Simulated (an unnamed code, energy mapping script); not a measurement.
# BaMn2P2: J from the energies of magnetic orders

How strongly do the moments of BaMn2P2 couple under PBE? The plan is to run several orders and fit a Heisenberg model.

Program: the unnamed code. Level of theory: PBE; plane waves, collinear spin, no spin–orbit coupling. Results are calculated unless marked as measured.

In doubt: warnings of the run leave room for a lower electronic state (steps 2, 3), so energies may not be the lowest and differences between runs may mislead.

### Step 1. The starting structure

It takes space group I4/mmm (No. 139, tetragonal). Conventional cell: a = 4.037 Å, b = 4.037 Å, c = 13.061 Å, α = 90.00°, β = 90.00°, γ = 90.00°. Nearest to Ba lie 8 P at 3.41 Å. Nearest to Mn lie 4 P at 2.46 Å. Nearest to P lie 4 Mn at 2.46 Å and 4 Ba at 3.41 Å. Farther neighbours are not listed.

A plain semilocal functional is the cheapest rung. It tends to spread open shells too far.

### Step 2. Probe run

One run in the crystal's own cell, under PBE with U = 3.6 eV on Mn d, ortho-atomic projectors, shows which elements keep a moment. Transition or f elements with 0.3 μB or more enter the spin model; moments induced on other atoms do not.

Input file input.yaml:

```yaml
crystal:
  lattice:
    - [-2.0185, 2.0185, 6.5305]
    - [2.0185, -2.0185, 6.5305]
    - [2.0185, 2.0185, -6.5305]
  atoms:
    - { symbol: Ba, position: [0.0, 0.0, 0.0] }
    - { symbol: Mn, position: [0.75, 0.25, 0.5], spin: 3.5 }
    - { symbol: Mn, position: [0.25, 0.75, 0.5], spin: 3.5 }
    - { symbol: P, position: [0.357, 0.357, 0.0] }
    - { symbol: P, position: [0.643, 0.643, 0.0] }
magnetization:
  spin_polarized: true
kpoints:
  mp_grid: { grid: [10, 10, 10] }
hamiltonian:
  xc: pbe
  hubbard:
    sites: [{ species: Mn, l: d, u_eff: 3.6 }]
    projectors: ortho-atomic
scf:
  occupations: { method: fermi_dirac, width: 0.1 }
output:
  eigenvalues: true
```

Launch:

```sh
$ dft run input.yaml --threads 4 --pin off --max-ram 8192MiB --backend cpu --events-out ev --progress --plain --runs-dir out
```

Numbers of over 12 decimals in the logs are rounded to 6 here.

The program printed:

```text
basis.fft_grid_basis auto: the FFT boxes are laid along the combinations [[1, 0, 1], [0, 1, 1], [0, 0, 1]] of the cell's own vectors, 4.037, 4.037 and 7.127 Å long. The dense box has 27×27×48 points. Along the cell's own vectors, as sized, it would have 48×48×48, 3.16 times as many. Of the 16 symmetry operations that the crystal satisfies within crystal.symmetry.tolerance (time reversal apart; of a slab, those that k [...]
Engine: dft, aarch64-unknown-linux-gnu
Pseudopotentials: kind: paw
Pseudopotential: Ba, paw, valence charge 10, recommended cutoff 420 eV (normal), Ba.paw
Pseudopotential: Mn, paw, valence charge 15, recommended cutoff 420 eV (normal), Mn.paw
Pseudopotential: P, paw, valence charge 5, recommended cutoff 420 eV (normal), P.paw
Functional definition: PBE
  parameter kappa = 0.804
  parameter beta = 0.066725
  exchange = pbe_x(kappa = kappa, mu = beta*pi^2/3)
  correlation = pbe_c(beta = beta)
Crystal: 5 atoms, lattice volume = 106.430 Å³
Basis set: ecut = 420 eV, 2073 PW (Γ), FFT grids on a1+a3, a2+a3, a3
Bands: 35, of which v1, the nominal top of the filled ones, is band 25 counted from 1 (24 counted from 0)
Symmetry: 16 space group operations
Space group: I4/mmm (ITA 139), of the structure as read, at distance tolerance 4.7e-5 Å
Magnetic group: BNS 139.531 (UNI 1191), of the structure as read, at distance tolerance 4.7e-5 Å
k-points: 102 of 1000
Non-local potential: Ba, projectors of the file, l = 0: 3, l = 1: 2, l = 2: 2, l = 3: 2
Non-local potential: Mn, projectors of the file, l = 0: 3, l = 1: 2, l = 2: 3, l = 3: 1
Non-local potential: P, projectors of the file, l = 0: 2, l = 1: 2, l = 2: 2
PAW form: soft (Blöchl's): semilocal exchange-correlation on the pseudo side does not see the compensation charge
PAW one-centre angular grid: Ba, 194 points (default); XC on 64 Gauss nodes
PAW one-centre angular grid: Mn, 590 points (default); XC on 64 Gauss nodes
PAW one-centre angular grid: P, 110 points (default); XC on 64 Gauss nodes
Initial density: superposition of atomic densities (chi_scale 0.1, normalization cell, long waves kept (reshape's long-wave potential 0.04 eV rms))
Starting moments: Σ|m| = 7 μB on 2 of 5 sites
Initial wavefunctions: pseudopotential atomic-orbital guess
Functional: x = pbe(κ = 0.804, μ = 0.219515), c = pbe(β = 0.066725)
SCF iter   1: F=—  HF=-15257.771200 eV  |F-HF|=—  |Δ(HF+E_count)|=         —  Δρ=5.11e-2 (↑3.46e-2 ↓5.11e-2)  dr2=3.67e0  dr2_m=1.66e0  M=9.014 μB ∫|m|=9.169 μB  β_m=1.00  ethr=3.10e-3  ⟨swp⟩=10.3  Hψ=39165  notcnv=0  defer=11
preconditioner: auto → Kerker (q_TF=auto, 2.406 Å⁻¹)  [metal: Δε(μ)=0.012 eV  Ē_g=8.758 eV  σ=0.100 eV  W_gap=0.03  n_scr=32 (ndim 8)  ℏωp=20.4 eV  f_vac=0.000  D(μ)=2.72/eV (n_scr^D=20)]
[...]
SCF iter  17: F=-15258.538302 eV  HF=-15258.538302 eV  |F-HF|=3.18e-10  |Δ(HF+E_count)|=   1.69e-9  Δρ=4.37e-7 (↑3.01e-7 ↓4.37e-7)  dr2=7.00e-10  dr2_m=1.25e-11  M=9.353 μB ∫|m|=9.599 μB  ethr=3.98e-11  ⟨swp⟩=1.9  Hψ=18084  notcnv=0
SCF 1 converged in 17 iterations: F = -15258.538302 eV  dr2 = 7.00e-10
[...]
WARN: an SCF from antiferromagnetic starting moments (0.00, -4.26, 4.26, 0.00, 0.00 Bohr magnetons, atom by atom) was not made, by what the run has read of turns of its moments that order reads lower: the deck asks for what bars it, or types moments that do (magnetization.spin_polarized, in the input reference, names some of the keys), or the run goes by scf.lower_state_search: light, the default, which as a rule tries one only behind a close that has lost an order of both signs, or on which an open d or half-filled 4f shell of a PAW file has lost a moment that was set nearer to Hund's than to what is left; [rest of the remark cut]
SCF converged after 17 iterations
an eigenvalue changed by more than its tolerance at an iteration that met the thresholds in force, so the SCF went on 1 time: the last check found none over its tolerance
Magnetization: 9.3529 μB (29.6765 up, 20.3235 down)
Absolute magnetization: 9.5996 μB (∫|ρ↑−ρ↓|, with the PAW one-centre terms)
Spin contamination: 0.2033 ħ² per cell (⟨S²⟩ above its minimum at these occupations)
Per-site moments (μB) at R_I (Å): [(0.064416, 1.407168), (4.099124, 1.012721), (4.099124, 1.012721), (-0.00143402, 1.012721), (-0.00143402, 1.012721)]
Free energy (F): -15258.538302 eV
Harris-Foulkes:  -15258.538302 eV  (|F-HF|=3.18e-10)
Internal energy: -15258.475145 eV  (E = F + TS)
E sigma→0 (E₀):  -15258.506724 eV
Entropy (-TS):   -0.063157 eV (-12.631 meV/atom)
Fermi energy:    10.777096 eV
--- Per-component energies (eV) ---
  E_band       = -634.837130
  E_kinetic    = 910.795685
  E_local      = -6448.864317  (includes V_loc(G=0)·N_el)
  E_nonlocal   = 625.046293
  E_hartree    = 2749.869642
  E_xc         = -517.331153
  E_vxc        = -546.625770  (∫ρ·V_xc dr)
  E_hubbard    = 1.973486  (on-site DFT+U / exact-exchange correction)
  E_vhub       = -15.631068  (the Hubbard potential's part of the band-sum identity)
  E_paw        = -8973.165530  (= ΣΔE_a)
  E_vpaw       = -659.295000  (= ΣTr[D̂ρ^β])
  E_aug_tail   = -0.000014  (compensation charges beyond the density's cutoff)
  E_ewald      = -3606.799236
  E_smearing   = -0.063157  (= −TS)
  E_closure    = 0.000000  (closes the sum)
  Σ components = -15258.538302   (vs F -15258.538302, Δ=0.00e0)
--- Band table (eV; the first three rows and the last of 204) ---
  k-point 0 ↑: bands = [... 21 lower, 5.7039, 6.2798, 6.7295, 6.9477, 8.3246, 8.3246, 10.9637, 11.2581, ... 6 higher]
  k-point 1 ↑: bands = [... 21 lower, 5.6991, 6.1967, 6.4074, 7.0180, 8.1923, 8.2324, 10.3884, 10.5727, ... 6 higher]
  k-point 2 ↑: bands = [... 21 lower, 5.8145, 5.9702, 5.9953, 7.0365, 7.8234, 8.0764, 9.7515, 9.8844, ... 6 higher]
  k-point 101 ↓: bands = [... 21 lower, 10.8548, 11.0555, 12.8178, 13.1923, 13.1923, 13.2950, 13.5285, 13.9930, ... 6 higher]
Occupation matrices written to <dir>
```

Run time: 29 s. Hardware: 4 threads of Arm Neoverse V1, shared host; peak memory 0.92 GiB.

Spin moment in the sphere by atom:

```tsv
atom	spin moment in the sphere (μB)
Ba1	0.06
Mn2	4.10
Mn3	4.10
P4	0.00
P5	0.00
```

The run ends ferromagnetic; Mn carries the moments.

### Step 3. Parallel start in cell A (5 atoms)

The parallel order is the zero of energy for this cell and mesh.

This run holds the same structure in another cell (a 7.127 → 4.037 Å, b 7.127 → 4.037 Å, α 147.1 → 106.5°, β 147.1 → 106.5°, γ 47.2 → 90.0°).

Input file input.yaml:

```yaml
crystal:
  lattice:
    - [0.0, -4.037, 0.0]
    - [4.037, 0.0, 0.0]
    - [-2.0185, 2.0185, 6.5305]
  atoms:
    - { symbol: Ba, position: [0.0, 0.0, 0.0] }
    - { symbol: Mn, position: [0.75, 0.25, 0.5], spin: 3.5 }
    - { symbol: Mn, position: [0.25, 0.75, 0.5], spin: 3.5 }
    - { symbol: P, position: [0.357, 0.357, 0.714] }
    - { symbol: P, position: [0.643, 0.643, 0.286] }
magnetization:
  spin_polarized: true
kpoints:
  mp_grid: { grid: [8, 8, 8] }
hamiltonian:
  xc: pbe
scf:
  occupations: { method: fermi_dirac, width: 0.1 }
output:
  eigenvalues: true
  write_density: true
  write_potential: true
  elf: true
  volumetric_format: npy
```

The program printed:

```text
[...]
Crystal: 5 atoms, lattice volume = 106.430 Å³
Basis set: ecut = 420 eV, 2073 PW (Γ)
Bands: 35, of which v1, the nominal top of the filled ones, is band 25 counted from 1 (24 counted from 0)
Symmetry: 16 space group operations
[...]
k-points: 59 of 512
[...]
Starting moments: Σ|m| = 7 μB on 2 of 5 sites
[...]
SCF iter   1: F=—  HF=-15262.494234 eV  |F-HF|=—  |Δ(HF+E_count)|=         —  Δρ=6.37e-2 (↑6.37e-2 ↓2.24e-2)  dr2=5.51e0  dr2_m=1.57e0  M=4.903 μB ∫|m|=5.474 μB  β_m=0.30  ethr=3.10e-3  ⟨swp⟩=10.2  Hψ=22643  notcnv=0  defer=1
[...]
SCF iter  15: F=-15261.795861 eV  HF=-15261.795861 eV  |F-HF|=3.62e-9  |Δ(HF+E_count)|=  5.40e-10  Δρ=1.11e-6 (↑5.18e-7 ↓1.11e-6)  dr2=4.24e-9  dr2_m=1.38e-10  M=4.690 μB ∫|m|=5.382 μB  ethr=3.80e-11  ⟨swp⟩=2.0  Hψ=11879  notcnv=0
SCF 1 converged in 15 iterations: F = -15261.795861 eV  dr2 = 4.24e-9
[...]
SCF converged after 15 iterations
[...]
Magnetization: 4.6898 μB (27.3449 up, 22.6551 down)
Absolute magnetization: 5.3834 μB (∫|ρ↑−ρ↓|, with the PAW one-centre terms)
[...]
Per-site moments (μB) at R_I (Å): [(-0.00531072, 1.407168), (2.328394, 1.012721), (2.328394, 1.012721), (-0.105654, 1.012721), (-0.105654, 1.012721)]
Free energy (F): -15261.795861 eV
[...]
Internal energy: -15261.632871 eV  (E = F + TS)
E sigma→0 (E₀):  -15261.714366 eV
Entropy (-TS):   -0.162990 eV (-32.598 meV/atom)
Fermi energy:    10.285756 eV
[...]
--- Band table (eV; the first three rows and the last of 118) ---
  k-point 0 ↑: bands = [... 21 lower, 8.5226, 8.6028, 9.1268, 9.4660, 9.4660, 10.2556, 10.7496, 11.6763, ... 6 higher]
  k-point 1 ↑: bands = [... 21 lower, 8.5568, 8.5781, 9.1275, 9.4906, 9.4906, 10.2556, 10.8114, 11.2989, ... 6 higher]
  k-point 2 ↑: bands = [... 21 lower, 8.5226, 8.6707, 9.1289, 9.5534, 9.5534, 10.2556, 10.5936, 10.9615, ... 6 higher]
  k-point 58 ↓: bands = [... 21 lower, 9.6267, 9.6596, 9.6596, 11.0718, 11.0718, 11.3038, 11.3040, 12.2026, ... 6 higher]
```

Elapsed: 18 s, on 4 threads; peak memory 0.63 GiB.

Spin moment in the sphere by atom:

```tsv
atom	spin moment in the sphere (μB)
Ba1	-0.01
Mn2	2.33
Mn3	2.33
P4	-0.11
P5	-0.11
```

The run ends ferromagnetic.

Spin density in the ac plane of the conventional cell at fractional y = 0.000, with atoms of Ba and Mn and P within 0.2 Å of it.

Ten even steps from '_' (0.0 e/Å³) to '@' (3.5 e/Å³), each cell a mean:
```
____________________________
____________________________
____________________________
____________________________
____________......__________
__________--##@@++..________
__________::++**==..________
____________________________
____________________________
____________________________
____________________________
____________________________
____________________________
____________________________
____________________________
____________________________
____________......__________
__________--##@@++..________
__________::++**--..________
____________________________
____________________________
____________________________
____________________________
____________________________
```
Columns run along a (4.0 Å), rows up along c (13.1 Å), edges of the conventional cell, whose origin can differ from the input's. Atoms in or near the plane, at fractional coordinates: Ba at (0.00, 0.00), Mn at (0.50, 0.75), Mn at (0.50, 0.25), P at (0.00, 0.36), P at (0.00, 0.64).

ELF in the ac plane of the conventional cell at fractional y = 0.000, with atoms of Ba and Mn and P within 0.2 Å of it. It is the smooth field of the valence electrons, not physical close to the nuclei.

Ten even steps from '0' (0.02) to '9' (0.86), each cell a mean:
```
35996100038984
99852000003689
32100111110123
00111111111110
22111234311122
43212689741133
77632478632467
35874222236874
02797422368950
78997421258997
99863100024789
33210000001233
55421000001345
99974210136899
46897422358975
02797421258850
57863234324786
66422589742356
33212578631123
11111122211111
00011122211000
54310011100245
89973000014899
13896200048962
```
Columns run along a (4.0 Å), rows up along c (13.1 Å), edges of the conventional cell, whose origin can differ from the input's. Atoms in or near the plane, at fractional coordinates: Ba at (0.00, 0.00), Mn at (0.50, 0.75), Mn at (0.50, 0.25), P at (0.00, 0.36), P at (0.00, 0.64).

### Step 4. Order 2: compensated +−, cell A of 5 atoms

This order reverses 4 of the 4 neighbours at 2.85 Å, 0 of the 4 neighbours at 4.04 Å and 0 of the 4 neighbours at 5.71 Å, counted for an average magnetic atom.

input.yaml, as its differences from that of step 3:

```diff
@@ -8,3 +8,3 @@
     - { symbol: Mn, position: [0.75, 0.25, 0.5], spin: 3.5 }
-    - { symbol: Mn, position: [0.25, 0.75, 0.5], spin: 3.5 }
+    - { symbol: Mn, position: [0.25, 0.75, 0.5], spin: -3.5 }
     - { symbol: P, position: [0.357, 0.357, 0.714] }
```

The program printed:

```text
[...]
Crystal: 5 atoms, lattice volume = 106.430 Å³
Basis set: ecut = 420 eV, 2073 PW (Γ)
Bands: 35, of which v1, the nominal top of the filled ones, is band 25 counted from 1 (24 counted from 0)
Symmetry: 8 space group operations
[...]
k-points: 59 of 512 (time reversal used)
[...]
Starting moments: Σ|m| = 7 μB on 2 of 5 sites
Starting magnetic order: antiferromagnet; an inversion exchanges its spin sublattices: spin-degenerate at every k-point
[...]
SCF iter   1: F=—  HF=-15262.642532 eV  |F-HF|=—  |Δ(HF+E_count)|=         —  Δρ=2.21e-2 (↑2.21e-2 ↓2.21e-2)  dr2=4.21e0  dr2_m=3.65e-2  M=-0.000 μB ∫|m|=7.247 μB  β_m=0.30  ethr=3.10e-3  ⟨swp⟩=10.3  Hψ=23232  notcnv=0  defer=2
[...]
SCF iter  13: F=-15262.461432 eV  HF=-15262.461432 eV  |F-HF|=1.82e-11  |Δ(HF+E_count)|=   3.00e-9  Δρ=4.26e-7 (↑2.67e-7 ↓4.26e-7)  dr2=2.28e-10  dr2_m=7.16e-11  M=0.000 μB ∫|m|=7.501 μB  ethr=7.03e-11  ⟨swp⟩=1.4  Hψ=9133  notcnv=0
SCF 1 converged in 13 iterations: F = -15262.461432 eV  dr2 = 2.28e-10
[...]
SCF converged after 13 iterations
[...]
Magnetization: 0.0000 μB (25.0000 up, 25.0000 down)
Absolute magnetization: 7.5008 μB (∫|ρ↑−ρ↓|, with the PAW one-centre terms)
[...]
Per-site moments (μB) at R_I (Å): [(-2.3522644928400382e-8, 1.407168), (3.278736, 1.012721), (-3.278736, 1.012721), (-1.8689206301053285e-7, 1.012721), (-1.8689206297218674e-7, 1.012721)]
Free energy (F): -15262.461432 eV
[...]
Internal energy: -15262.428094 eV  (E = F + TS)
E sigma→0 (E₀):  -15262.444763 eV
Entropy (-TS):   -0.033339 eV (-6.668 meV/atom)
Fermi energy:    10.415908 eV
[...]
--- Band table (eV; the first three rows and the last of 118) ---
  k-point 0 ↑: bands = [... 21 lower, 8.1744, 10.2253, 10.2253, 10.3662, 10.7554, 10.8508, 11.7560, 12.3511, ... 6 higher]
  k-point 1 ↑: bands = [... 21 lower, 8.1996, 10.2330, 10.2330, 10.2566, 10.5301, 11.1428, 11.7565, 12.0247, ... 6 higher]
  k-point 2 ↑: bands = [... 21 lower, 8.2867, 9.8797, 10.2529, 10.2529, 10.4771, 11.2594, 11.7177, 11.7576, ... 6 higher]
  k-point 58 ↓: bands = [... 21 lower, 8.0528, 8.4847, 8.5775, 8.8673, 10.7116, 10.8092, 11.2985, 11.8494, ... 6 higher]
```

The job ended after 25 s (4 threads; peak memory 0.65 GiB; 98 s of CPU time).

Spin moment in the sphere by atom:

```tsv
atom	spin moment in the sphere (μB)
Ba1	0.00
Mn2	3.28
Mn3	-3.28
P4	0.00
P5	0.00
```

The run ends antiferromagnetic, 365.20 meV a magnetic atom below the parallel order of its cell (energies taken at zero occupation width, not the printed F).

Spin density in the ac plane of the conventional cell at fractional y = 0.000, with atoms of Ba and Mn and P within 0.2 Å of it.

Values in e/Å³, 24 rows by 14 columns, each cell a mean:
```
 0.0  0.0  0.0  0.0  0.0  0.0  0.0  0.0  0.0  0.0  0.0  0.0  0.0  0.0
 0.0  0.0  0.0  0.0  0.0  0.0  0.0  0.0  0.0  0.0  0.0  0.0  0.0  0.0
 0.0  0.0  0.0  0.0  0.0  0.0  0.0  0.0  0.0  0.0  0.0  0.0  0.0  0.0
 0.0  0.0  0.0  0.0  0.0  0.0  0.0  0.1  0.0  0.0  0.0  0.0  0.0  0.0
 0.0  0.0  0.0  0.1  0.1  0.3  0.6  0.7  0.4  0.2  0.1  0.0  0.0  0.0
 0.0  0.0  0.0  0.1  0.3  1.3  3.6  4.8  2.5  0.7  0.2  0.1  0.0  0.0
 0.0  0.0  0.0  0.1  0.2  0.9  2.5  3.3  1.8  0.5  0.1  0.0  0.0  0.0
 0.0  0.0  0.0  0.0  0.0  0.1  0.2  0.3  0.2  0.1  0.0  0.0  0.0  0.0
 0.0  0.0  0.0  0.0  0.0  0.0  0.0  0.0  0.0  0.0  0.0  0.0  0.0  0.0
 0.0  0.0  0.0  0.0  0.0  0.0  0.0  0.0  0.0  0.0  0.0  0.0  0.0  0.0
 0.0  0.0  0.0  0.0  0.0  0.0  0.0  0.0  0.0  0.0  0.0  0.0  0.0  0.0
 0.0  0.0  0.0  0.0  0.0  0.0  0.0  0.0  0.0  0.0  0.0  0.0  0.0  0.0
 0.0  0.0  0.0  0.0  0.0  0.0  0.0  0.0  0.0  0.0  0.0  0.0  0.0  0.0
 0.0  0.0  0.0  0.0  0.0  0.0  0.0  0.0  0.0  0.0  0.0  0.0  0.0  0.0
 0.0  0.0  0.0  0.0  0.0  0.0  0.0  0.0  0.0  0.0  0.0  0.0  0.0  0.0
 0.0  0.0  0.0  0.0  0.0  0.0  0.0 -0.1  0.0  0.0  0.0  0.0  0.0  0.0
 0.0  0.0  0.0  0.0 -0.1 -0.2 -0.6 -0.7 -0.4 -0.2  0.0  0.0  0.0  0.0
 0.0  0.0  0.0 -0.1 -0.3 -1.3 -3.6 -4.8 -2.5 -0.7 -0.2  0.0  0.0  0.0
 0.0  0.0  0.0 -0.1 -0.3 -0.9 -2.5 -3.3 -1.8 -0.6 -0.2 -0.1  0.0  0.0
 0.0  0.0  0.0  0.0 -0.1 -0.2 -0.3 -0.3 -0.2 -0.1 -0.1  0.0  0.0  0.0
 0.0  0.0  0.0  0.0  0.0  0.0  0.0  0.0  0.0  0.0  0.0  0.0  0.0  0.0
 0.0  0.0  0.0  0.0  0.0  0.0  0.0  0.0  0.0  0.0  0.0  0.0  0.0  0.0
 0.0  0.0  0.0  0.0  0.0  0.0  0.0  0.0  0.0  0.0  0.0  0.0  0.0  0.0
 0.0  0.0  0.0  0.0  0.0  0.0  0.0  0.0  0.0  0.0  0.0  0.0  0.0  0.0
```
Columns run along a (4.0 Å), rows up along c (13.1 Å), edges of the conventional cell, whose origin can differ from the input's. Atoms in or near the plane, at fractional coordinates: Ba at (0.00, 0.00), Mn at (0.50, 0.75), Mn at (0.50, 0.25), P at (0.00, 0.36), P at (0.00, 0.64).

ELF in the ac plane of the conventional cell at fractional y = 0.000, with atoms of Ba and Mn and P within 0.2 Å of it. It is the smooth field of the valence electrons, not physical close to the nuclei.

Ten even steps from '0' (0.02) to '9' (0.86), each cell a mean:
```
35996100038984
99852000003689
32100111110123
00011111111100
11111234321111
43212689741234
77632578632467
36874222236874
02797422368950
78997421258997
99863100025789
33210000001223
55421000001345
99975200136899
46897421368975
02797421258950
67863234324786
66522689742356
32212578641123
11111122211111
00011111111000
54310011100245
89973000014899
13896200038962
```
Columns run along a (4.0 Å), rows up along c (13.1 Å), edges of the conventional cell, whose origin can differ from the input's. Atoms in or near the plane, at fractional coordinates: Ba at (0.00, 0.00), Mn at (0.50, 0.75), Mn at (0.50, 0.25), P at (0.00, 0.36), P at (0.00, 0.64).

(Part 1 of 2 ends here.)

[Logs and program files are shortened in this print: banners, set-up blocks, solver, clock and traceback lines can be left out without a mark of their own.]

[Logs are printed without paths, hosts, clocks, repeated set-up lines and the standing remarks that a program may print on its own settings, such as how far it seeks lower states.]

[Hosts, paths, dates, database ids (printed as entryN), source tags and the programs' standing remarks are cut or masked in the printed files.]

[Where a cell is said to come from a database of computed structures, the database is the Materials Project.]
